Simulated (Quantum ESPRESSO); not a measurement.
Entries from a set of simulations; values are calculated unless marked as measured.

## Optical response of BN (Qingsongite)

The structure is cubic, space group F-43m (No. 216). Conventional cell: a = 3.615 Å, b = 3.615 Å, c = 3.615 Å, α = 90.00°, β = 90.00°, γ = 90.00°. Nearest to N lie 4 B at 1.57 Å. Nearest to B lie 4 N at 1.57 Å. Farther neighbours and most contacts between anions are not listed.

```yaml
method: DFT, PBE, plane waves with norm-conserving potentials (PseudoDojo), scalar-relativistic, independent-particle optical response without local fields and without the non-local commutator (and 2 further levels or steps)
program: Quantum ESPRESSO 7.5
settings_of_one_run: response mesh 16×16×16, line width 0.4 eV, cutoff 90 Ry
cost: 4 runs, 1.9 min in all on 4 MPI ranks of Arm Neoverse V2, shared host (the runs of this entry)
notes: Excitons and phonon-assisted transitions are missing, and so are local fields; PBE gaps are as a rule too small, which pulls the onset down and ε∞ up. epsilon.x leaves out the commutator of the non-local potential, so its intensities are off, as a rule too high.
electronic_dielectric_constant_eps_infinity_mean_over_x_y_and_z_by_symmetry_where_fewer_were_run_independent_particles: 5.24
main_peak_of_im_epsilon_first_axis: 12.0 eV
```

At this level (PBE, independent particles) BN has ε∞ = 5.24 and n = 2.29 at 1550 nm, and Im ε peaks at 12.0 eV. Distinct maxima of Im ε, read by a parabola through the highest points, lie at 12.00 eV (18) and 14.66 eV (8.7).

[Machine, clock, banner and «Message from routine» lines are left out of the logs.]

[Logs are printed without paths, hosts, clocks, repeated set-up lines and the standing remarks that a program may print on its own settings, such as how far it seeks lower states.]

[Hosts, paths, dates, database ids (printed as entryN), source tags and the programs' standing remarks are cut or masked in the printed files.]
